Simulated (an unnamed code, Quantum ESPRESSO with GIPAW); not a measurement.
# C_Q, η_Q and the second-order shift of 17O in LiAlSi2O6 (Pyroxene-ideal)

A plane-wave PAW calculation (PBEsol, the unnamed code) gives this electric field gradient, in 10²¹ V/m² and Cartesian axes, at one O site of LiAlSi2O6 (Pyroxene-ideal) (atom 15; non-bridging on Si; 4 neighbours; site symmetry 1):

```
      3.3757       -3.0014        2.4223
     -3.0014       -3.1126        0.8756
      2.4223        0.8756       -0.2631
```

17O has spin 5/2, Q = -0.02558 barn and |γ|/2π = 5.7742 MHz/T. The cell is the C2/c form of a database entry, atoms relaxed, static and at 0 K. The PAW files were made for PBE.

**Task.** Find C_Q, η_Q and ν_Q, and the shift and width of the central transition under fast MAS at 16.4 T and 20 T.

1. The tensor is symmetric and traceless. Its eigenvalues, ordered by size, are V_xx = -0.3092, V_yy = -4.9588 and V_zz = 5.2681.

2. η_Q = (V_xx − V_yy)/V_zz = 0.883.

3. C_Q = eQV_zz/h. One unit of 10²¹ V/m² with one barn gives 24.18 MHz, so C_Q = 24.18 × −0.02558 × 5.2681 = -3.258 MHz. A spectrum shows its size, not its sign.

4. ν_Q = 3C_Q/[2I(2I−1)] = 0.489 MHz in size, and P_Q = |C_Q|√(1 + η²/3) = 3.657 MHz.

5. The resonances lie at ν0 = 94.70 and 115.48 MHz, so ν_Q/ν0 is 0.005 at most and second order holds. The centre of gravity moves by δ_Q = −(3/40)(P_Q/ν0)² F × 10⁶ ppm, with F = [I(I+1) − 3/4]/[I²(2I−1)²] = 0.08: -8.95 ppm at 16.4 T and -6.02 ppm at 20 T.

6. Summing the second-order term over orientations gives a full width of 20.0 ppm (1.9 kHz) and 13.5 ppm (1.6 kHz). In ppm both fall as 1/B²: (16.4/20)² = 0.672. The spinning rate must pass the static width for this shape to show cleanly.

Cost of the run (unnamed code, SCF and fields at the nuclei, PBEsol, LiAlSi2O6, 20 atoms, k-mesh 3×3×4, cutoff 420 eV): 3.1 s of wall time on 4 threads of Arm Neoverse V2, shared host.

[Banner, clock, file and message-heading lines were taken out of the pw.x and gipaw.x logs.]

[Logs are printed without paths, hosts, clocks, repeated set-up lines and the standing remarks that a program may print on its own settings, such as how far it seeks lower states.]

[Hosts, paths, dates, database ids (printed as entryN), source tags and the programs' standing remarks are cut or masked in the printed files.]

[This study's Quantum ESPRESSO runs used a patched development version (8.0dev).]
